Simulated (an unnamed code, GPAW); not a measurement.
# GaSe (model structure): what the settings do to the optical spectrum

How far do the settings move the optical read-outs of GaSe (model structure)? The cell was made here by substitution or stacking, whether or not such a phase is known. The cell is first relaxed with the unnamed code.

Program: GPAW 26.7.0. Level of theory: DFT, PBE, plane-wave PAW (GPAW data sets), scalar-relativistic, RPA, optical limit. Results are calculated unless marked as measured.

## (1) The starting structure

The cell holds 4 atoms: 2 Se and 2 Ga. Cell: a = 3.818 Å, b = 3.818 Å, c = 33.478 Å, α = 90.0°, β = 90.0°, γ = 60.0°. All S replaced by Se in a single layer of GaS. Vacuum lies along c. The height across the vacuum is the one that the program set for its solve, not the one typed.

## (2) Relaxation

Spectra hang on bond lengths, so the cell is first brought to its minimum.

This step: DFT, PBE, plane-wave PAW, default files, scalar-relativistic, relaxation (unnamed code).

input.yaml

```yaml
crystal:
  lattice:
    - [3.8179625987, 0.0, 0.0]
    - [1.9089812993, 3.3064526011, 0.0]
    - [0.0, 0.0, 20.56739631]
  atoms:
    - { symbol: Se, position: [0.0, 0.0, 0.61763827] }
    - { symbol: Se, position: [0.3333333333, 0.3333333333, 0.38236173] }
    - { symbol: Ga, position: [0.6666666667, 0.6666666667, 0.56274955] }
    - { symbol: Ga, position: [0.6666666667, 0.6666666667, 0.43725045] }
  periodic: [true, true, false]
kpoints:
  mp_grid: { grid: [7, 7, 1] }
scf:
  occupations: { method: fermi_dirac, width: 0.05 }
hamiltonian:
  xc: pbe
output:
  forces: true
  stress: true
relax:
  f_tol: 0.02
  max_steps: 50
  cell: {}
```

On the command line:

```sh
$ dft run input.yaml --threads 1 --pin off --max-ram 4096MiB --backend cpu --events-out ev --progress --plain --runs-dir out
```

Numbers of over 12 decimals in the logs are rounded to 6 here.

Output:

```text
[...]
cell:  # Å, volume = 424.5279 Å³
    - [3.826553, 2.8932439457179538e-11, 0]
    - [1.913276, 3.313892, 0]
    - [0, 0, 33.478052]
  atoms:
    - { symbol: Se, position: [1.676899360003209e-17, 9.945747928879841e-17, 0.378701] }
    - { symbol: Se, position: [0.333333, 0.333333, 0.235654] }
    - { symbol: Ga, position: [0.666667, 0.666667, 0.343940] }
    - { symbol: Ga, position: [0.666667, 0.666667, 0.270414] }
[key lines of the parts left out:]
SCF converged after 7 iterations
Free energy (F): -18506.551274 eV
Fermi energy:    -4.888353 eV
P = ½ c Tr σ = 0.0420 N/m
```

It took 34 s on 1 thread of Arm Neoverse V1, shared host; peak memory 0.58 GiB.

With the open boundary the program solves in a cell lengthened to 33.5 Å along the normal; volumes below are of that cell.

Relaxation path:

| step | energy less that of the first step (eV) | largest force component (eV/Å) | volume (Å³) |
| --- | --- | --- | --- |
| 1 | 0.0000 | 0.8779 | 422.62 |
| 2 | -0.0459 | 0.2574 | 421.81 |
| 3 | -0.0498 | 0.0414 | 424.07 |
| 4 | -0.0499 | 0.0058 | 424.53 |
| 5* | -0.0500 | 0.0058 | 424.53 |

Relaxation steps marked * repeat the geometry before them on a plane-wave basis chosen anew for their cell, so energy and pressure can jump there.

Forces are held to the 12 operations that the run works with; a distortion that breaks them can't arise in this run.

| cell as run | before | after | change |
| --- | --- | --- | --- |
| a (Å) | 3.818 | 3.827 | +0.2 % |
| b (Å) | 3.818 | 3.827 | +0.2 % |

The atoms that moved most (Å, along periodic axes as changes of fractional coordinates times the final cell, across vacuum about the mean position):

```csv
atom,dx,dy,dz,length
Ga3,0.000,0.000,-0.060,0.060
Ga4,0.000,0.000,0.060,0.060
Se2,0.000,0.000,0.025,0.025
Se1,0.000,0.000,-0.025,0.025
```

Final coordinates:

```xyz
4
Lattice="3.8266 0.0000 0.0000 1.9133 3.3139 0.0000 0.0000 0.0000 33.4781" Properties=species:S:1:pos:R:3
Se    0.0000    0.0000   12.6782
Se    1.9133    1.1046    7.8892
Ga    3.8266    2.2093   11.5144
Ga    3.8266    2.2093    9.0530
```

The relaxation ends with a largest force component of 0.0058 eV/Å.

## (3) Ground state

The self-consistent density comes first; it also tells whether there is a gap, which decides the occupations and the need for a Drude term.

This step: DFT, PBE, plane-wave PAW (GPAW data sets), scalar-relativistic, ground state (GPAW 26.7.0).

The cell differs from the one that the last finished run ended in (c 33.478 → 20.567 Å).

gs.py

```python
from ase import Atoms
from ase.dft.bandgap import bandgap
from gpaw import GPAW, PW, FermiDirac

atoms = Atoms(['Se', 'Se', 'Ga', 'Ga'],
              cell=[[3.826552926730, 0.000000000029, 0.000000000000],
                    [1.913276463340, 3.313892043488, 0.000000000000],
                    [0.000000000000, 0.000000000000, 20.567396310000]],
              scaled_positions=[[0.000000000000, 0.000000000000, 0.616420232600],
                                [0.333333333333, 0.333333333333, 0.383579767400],
                                [0.666666666667, 0.666666666667, 0.559839746600],
                                [0.666666666667, 0.666666666667, 0.440160253400]],
              pbc=[True, True, False])
atoms.calc = GPAW(mode=PW(500), xc='PBE', kpts={'size': (7, 7, 1), 'gamma': True},
                  occupations=FermiDirac(0.05), maxiter=150, txt='gs.txt')
print('energy (eV)', atoms.get_potential_energy())
print('Fermi level (eV)', atoms.calc.get_fermi_level())
print('valence electrons', atoms.calc.get_number_of_electrons())
print('gap (eV)', bandgap(atoms.calc, output=None)[0])
print('direct gap (eV)', bandgap(atoms.calc, direct=True, output=None)[0])
atoms.calc.write('gs.gpw')
```

On the command line:

```sh
$ OMP_NUM_THREADS=1 python gs.py
```

Output:

```text
__  _  _
 | _ |_)|_||  |
 |__||  | ||/\| - 26.7.0

Versions:
  Python: 3.12.14
  ASE:    3.29.0
  Numpy:  2.5.5
  Scipy:  1.18.1
  Libxc:  7.0.0

Input parameters:
  mode=PW(ecut=500.0),
  kpts=MonkhorstPack(size=(7, 7, 1), gamma=True),
  maxiter=150,
  occupations=Occupations(name='fermi-dirac', width=0.05, fixmagmom=False),
  xc=XC(name='PBE')

Diagonalizing LCAO Hamiltonian
Converting LCAO to pw mode

[...]
|         13 |         3.834 |     0.000 |
|         14 |         3.834 |     0.000 |

Gap: 1.676 eV
Transition (v -> c):
  (s=0, k=1, n=8, [0.14, 0.14, 0.00]) -> (s=0, k=0, n=9, [0.00, 0.00, 0.00])
Direct/indirect transitions are different
Direct gap: 1.771 eV
Transition at: (s=0, k=0, n=8, [0.00, 0.00, 0.00])
vacuum-level: 3.660  # V

--- standard output ---
energy (eV) -15.161518
Fermi level (eV) -1.231889
valence electrons 18.0
gap (eV) 1.675665
direct gap (eV) 1.770954
[key lines of the parts left out:]
Converged in 11 steps
Free energy:     -15.161518
dipole moment: (-19.652216, -11.346212, -0.000153)  # |e|*Ang
```

This step gave:

| Quantity | Value |
| --- | --- |
| energy | -15.16 eV |
| Fermi energy | -1.232 eV |
| gap on the k-mesh | 1.676 eV |
| direct gap on the mesh | 1.771 eV |
| electrons | 18 |

There is a gap, 1.68 eV on this mesh (points off the mesh can give less), so no carriers' term is needed.

## (4) Bands for the response

At the fixed density, many empty bands are solved on the mesh of the response, since the spectrum sums over them.

This step: DFT, PBE, plane-wave PAW (GPAW data sets), scalar-relativistic, bands at fixed density (GPAW 26.7.0).

nscf.py

```python
from ase.dft.bandgap import bandgap
from gpaw import GPAW, FermiDirac

calc = GPAW('gs.gpw').fixed_density(kpts={'size': (24, 24, 1), 'gamma': True}, nbands=60, convergence={'bands': 54},
                                    occupations=FermiDirac(0.001), txt='nscf.txt')
print('gap (eV)', bandgap(calc, output=None)[0])
print('direct gap (eV)', bandgap(calc, direct=True, output=None)[0])
print('top band over the Fermi level (eV)', min(calc.get_eigenvalues(kpt=k)[53] for k in range(len(calc.get_ibz_k_points()))) - calc.get_fermi_level())
calc.write('full.gpw', mode='all')
```

On the command line:

```sh
$ OMP_NUM_THREADS=1 python nscf.py
```

Output:

```text
Diagonalizing LCAO Hamiltonian
Converting LCAO to pw mode
convergence criteria:
- Maximum integral of absolute [eigenst]ate change: 4e-08 eV^2 / valence electron
maximum number of iterations: 150

SCF iterations
|iter     |      energy | eigst |  dens |
|iter:   1||             | +3.76 |       |
|iter:   2||             | +2.34 |       |
|iter:   3||             | +1.32 |       |
[...]
|iter:  13||             | -6.91 |       |
|iter:  14||             | -7.30 |       |
|iter:  15||             | -7.71c|       |
SCF steps: 15
  __  _  _
 | _ |_)|_||  |
 |__||  | ||/\| - 26.7.0

Versions:
  Python: 3.12.14
  ASE:    3.29.0
  Numpy:  2.5.5
  Scipy:  1.18.1
  Libxc:  7.0.0

Input parameters:
  mode=PW(ecut=500.0),
  convergence={'bands': 54},
  gpts=array([ 20,  20, 108]),
  kpts=MonkhorstPack(size=(24, 24, 1), gamma=True),
  maxiter=150,
  nbands=60,
  occupations=Occupations(name='fermi-dirac', width=0.001, fixmagmom=False),
  parallel={},
  xc=XC(name='PBE')

--- standard output ---
gap (eV) 1.669482
direct gap (eV) 1.770954
top band over the Fermi level (eV) 17.770597
```

Numbers from this step:

```
gap on the k-mesh : 1.669 eV
```

## (5) Dielectric function, RPA

Local fields let the induced charge screen the field inside the cell, which as a rule lowers ε, most along directions where the density is uneven.

This step: DFT, PBE, plane-wave PAW (GPAW data sets), scalar-relativistic, RPA, optical limit (GPAW 26.7.0).

df.py

```python
from gpaw.response.df import DielectricFunction

df = DielectricFunction('full.gpw', frequencies={'type': 'nonlinear', 'domega0': 0.03, 'omega2': 8},
                        ecut=50,
                        eta=0.05,
                        nbands=54,
                        truncation='2D',
                        txt='df.txt')
for direction in ['x', 'z']:
    df.get_polarizability(xc='RPA', direction=direction, filename=f'df_{direction}.csv')
```

On the command line:

```sh
$ OMP_NUM_THREADS=1 python df.py
```

Output:

```text
Using integrator: PointIntegrator
NonLinearFrequencyDescriptor(from 0.000 to 33.197 eV, 408 points)
Nonperiodic BCs:  [False False  True]
Using integrator: PointIntegrator
NonLinearFrequencyDescriptor(from 0.000 to 33.197 eV, 408 points)
Nonperiodic BCs:  [False False  True]

Calculating chi0 body with:
    Ground state adapter containing:
    Number of spins: 1
    Number of kpoints: 576
    Number of irreducible kpoints: 61
    Number of completely occupied states: 9
    Number of partially occupied states: 9

    Linear response parametrization:
    q_c: [0.0, 0.0, 0.0]
[...]
Calculating chi0 optical extensions with:
    Ground state adapter containing:
    Number of spins: 1
    Number of kpoints: 576
    Number of irreducible kpoints: 61
    Number of completely occupied states: 9
    Number of partially occupied states: 9

    Linear response parametrization:
    Number of frequency points: 408
    Planewave cutoff: 50.0
    Number of bands: 54
    Number of planewaves: 215
    Broadening (eta): 0.05
Integrating chi0 head and wings.

Symmetries of q_c:
    Direct symmetries (Uq -> q): 6
    Indirect symmetries (TUq -> q): 6
In total 12 allowed symmetries.

61 groups of equivalent kpoints. 89.409722% reduction.

Integral kind: spectral function wings
```

Read-outs, printed or worked out from the files:

- static polarisability along x: 4.101 Å

The absorbance of the free sheet, E ∥ x has structure finer than the step of the table below, so its rows give means over 0.5 eV, whole bins alone (the curve runs from 0 to 17.7 eV). Peaks (eV: height): 4.02: 22.9, 5.42: 24.5, 9.68: 9.07.

Sum at mesh points, not converged in k; values under the direct gap are tails of Lorentzian lines. Table of absorbance of the free sheet, E ∥ x by photon energy; means over each step:

```csv
photon energy (eV),"absorbance of the free sheet, E ∥ x (%)"
0.5,0.00385
1.0,0.0166
1.5,0.0489
2.0,0.234
2.5,2.41
3.0,4.42
3.5,7.41
4.0,16.4
4.5,14.6
5.0,21.8
5.5,23.7
6.0,17.1
6.5,10.8
7.0,9.61
7.5,8.91
8.0,6.40
8.5,7.74
9.0,7.11
9.5,7.75
10.0,7.64
10.5,6.77
11.0,6.43
11.5,5.40
12.0,4.43
12.5,3.70
13.0,3.17
13.5,3.30
14.0,2.77
14.5,2.43
15.0,2.26
15.5,2.28
16.0,2.88
16.5,2.68
17.0,2.53
```

## (6) Broadening, 0.02 eV

Only the lines' width or shape changes, not the transitions.

df.py

```python
from gpaw.response.df import DielectricFunction

df = DielectricFunction('full.gpw', frequencies={'type': 'nonlinear', 'domega0': 0.03, 'omega2': 8},
                        ecut=50,
                        eta=0.02,
                        nbands=54,
                        truncation='2D',
                        txt='df.txt')
for direction in ['x']:
    df.get_polarizability(xc='RPA', direction=direction, filename=f'df_{direction}.csv')
```

On the command line:

```sh
$ OMP_NUM_THREADS=1 python df.py
```

Output:

```text
Using integrator: PointIntegrator
NonLinearFrequencyDescriptor(from 0.000 to 33.197 eV, 408 points)
Nonperiodic BCs:  [False False  True]
Using integrator: PointIntegrator
NonLinearFrequencyDescriptor(from 0.000 to 33.197 eV, 408 points)
Nonperiodic BCs:  [False False  True]

Calculating chi0 body with:
    Ground state adapter containing:
    Number of spins: 1
    Number of kpoints: 576
    Number of irreducible kpoints: 61
    Number of completely occupied states: 9
    Number of partially occupied states: 9

    Linear response parametrization:
    q_c: [0.0, 0.0, 0.0]
[...]
Calculating chi0 optical extensions with:
    Ground state adapter containing:
    Number of spins: 1
    Number of kpoints: 576
    Number of irreducible kpoints: 61
    Number of completely occupied states: 9
    Number of partially occupied states: 9

    Linear response parametrization:
    Number of frequency points: 408
    Planewave cutoff: 50.0
    Number of bands: 54
    Number of planewaves: 215
    Broadening (eta): 0.02
Integrating chi0 head and wings.

Symmetries of q_c:
    Direct symmetries (Uq -> q): 6
    Indirect symmetries (TUq -> q): 6
In total 12 allowed symmetries.

61 groups of equivalent kpoints. 89.409722% reduction.

Integral kind: spectral function wings
```

The absorbance of the free sheet has structure finer than the step of the table below, so its rows give means over 0.5 eV, whole bins alone (the curve runs from 0 to 17.7 eV). Peaks (eV: height): base run 4.02: 22.9, 5.42: 24.5, 9.68: 9.07; broadening, 0.02 eV 3.64: 15.3, 4.02: 27.2, 4.42: 17.3, 4.89: 25.1, 5.37: 25.5, 5.97: 21.0, 6.66: 12.4.

The runs together. The absorbance of the free sheet by photon energy; means over each step:

```
photon energy (eV)  base run (%)  broadening, 0.02 eV (%)
               0.5       0.00385                  0.00154
               1.0        0.0166                  0.00663
               1.5        0.0489                   0.0196
               2.0         0.234                    0.115
               2.5          2.41                     2.35
               3.0          4.42                     4.47
               3.5          7.41                     7.06
               4.0          16.4                     16.6
               4.5          14.6                     14.4
               5.0          21.8                     22.1
               5.5          23.7                     24.2
               6.0          17.1                     17.1
               6.5          10.8                     10.5
               7.0          9.61                     9.42
               7.5          8.91                     8.96
               8.0          6.40                     6.15
               8.5          7.74                     7.77
               9.0          7.11                     7.04
               9.5          7.75                     7.81
              10.0          7.64                     7.61
              10.5          6.77                     6.71
              11.0          6.43                     6.45
              11.5          5.40                     5.37
              12.0          4.43                     4.40
              12.5          3.70                     3.65
              13.0          3.17                     3.09
              13.5          3.30                     3.29
              14.0          2.77                     2.71
              14.5          2.43                     2.38
              15.0          2.26                     2.22
              15.5          2.28                     2.22
              16.0          2.88                     2.91
              16.5          2.68                     2.66
              17.0          2.53                     2.51
```

The static polarisability stays at 4.10 Å.

## (7) Scissors of 1 eV

The gap is opened by hand; the transitions move up and the static response falls.

Changes to df.py since step 6:

```diff
@@ -4,5 +4,6 @@
                         ecut=50,
-                        eta=0.02,
+                        eta=0.05,
                         nbands=54,
                         truncation='2D',
+                        eshift=1,
                         txt='df.txt')
```

On the command line:

```sh
$ OMP_NUM_THREADS=1 python df.py
```

Output:

```text
Using integrator: PointIntegrator
NonLinearFrequencyDescriptor(from 0.000 to 33.197 eV, 408 points)
Nonperiodic BCs:  [False False  True]
Using integrator: PointIntegrator
NonLinearFrequencyDescriptor(from 0.000 to 33.197 eV, 408 points)
Nonperiodic BCs:  [False False  True]

Calculating chi0 body with:
    Ground state adapter containing:
    Number of spins: 1
    Number of kpoints: 576
    Number of irreducible kpoints: 61
    Number of completely occupied states: 9
    Number of partially occupied states: 9

    Linear response parametrization:
    q_c: [0.0, 0.0, 0.0]
[...]
Calculating chi0 optical extensions with:
    Ground state adapter containing:
    Number of spins: 1
    Number of kpoints: 576
    Number of irreducible kpoints: 61
    Number of completely occupied states: 9
    Number of partially occupied states: 9

    Linear response parametrization:
    Number of frequency points: 408
    Planewave cutoff: 50.0
    Number of bands: 54
    Number of planewaves: 215
    Broadening (eta): 0.05
Integrating chi0 head and wings.

Symmetries of q_c:
    Direct symmetries (Uq -> q): 6
    Indirect symmetries (TUq -> q): 6
In total 12 allowed symmetries.

61 groups of equivalent kpoints. 89.409722% reduction.

Integral kind: spectral function wings
```

Read-outs, printed or worked out from the files:

| Quantity | Value |
| --- | --- |
| static polarisability along x | 3.418 Å |

The absorbance of the free sheet has structure finer than the step of the table below, so its rows give means over 0.5 eV, whole bins alone (the curve runs from 0 to 17.7 eV). Peaks (eV: height): base run 4.02: 22.9, 5.42: 24.5, 9.68: 9.07; scissors of 1 eV 5.03: 26.9, 6.60: 27.4, 10.66: 10.0.

The runs together. Absorbance of the free sheet against photon energy; means over each step:

```csv
photon energy (eV),base run (%),scissors of 1 eV (%)
0.5,0.00385,0.00191
1.0,0.0166,0.00768
1.5,0.0489,0.0192
2.0,0.234,0.0413
2.5,2.41,0.0895
3.0,4.42,0.354
3.5,7.41,3.34
4.0,16.4,5.81
4.5,14.6,9.28
5.0,21.8,19.7
5.5,23.7,17.2
6.0,17.1,25.0
6.5,10.8,26.8
7.0,9.61,19.5
7.5,8.91,12.4
8.0,6.40,10.9
8.5,7.74,10.1
9.0,7.11,7.22
9.5,7.75,8.65
10.0,7.64,7.94
10.5,6.77,8.59
11.0,6.43,8.49
11.5,5.40,7.50
12.0,4.43,7.08
12.5,3.70,5.95
13.0,3.17,4.88
13.5,3.30,4.05
14.0,2.77,3.48
14.5,2.43,3.60
15.0,2.26,3.02
15.5,2.28,2.64
16.0,2.88,2.45
16.5,2.68,2.48
17.0,2.53,3.12
```

The static polarisability goes from 4.10 to 3.42 Å.

[end of part 1 of 2]

[Machine, clock and banner lines and Python warnings are left out of the logs.]

[Logs are printed without paths, hosts, clocks, repeated set-up lines and the standing remarks that a program may print on its own settings, such as how far it seeks lower states.]

[Hosts, paths, dates, database ids (printed as entryN), source tags and the programs' standing remarks are cut or masked in the printed files.]
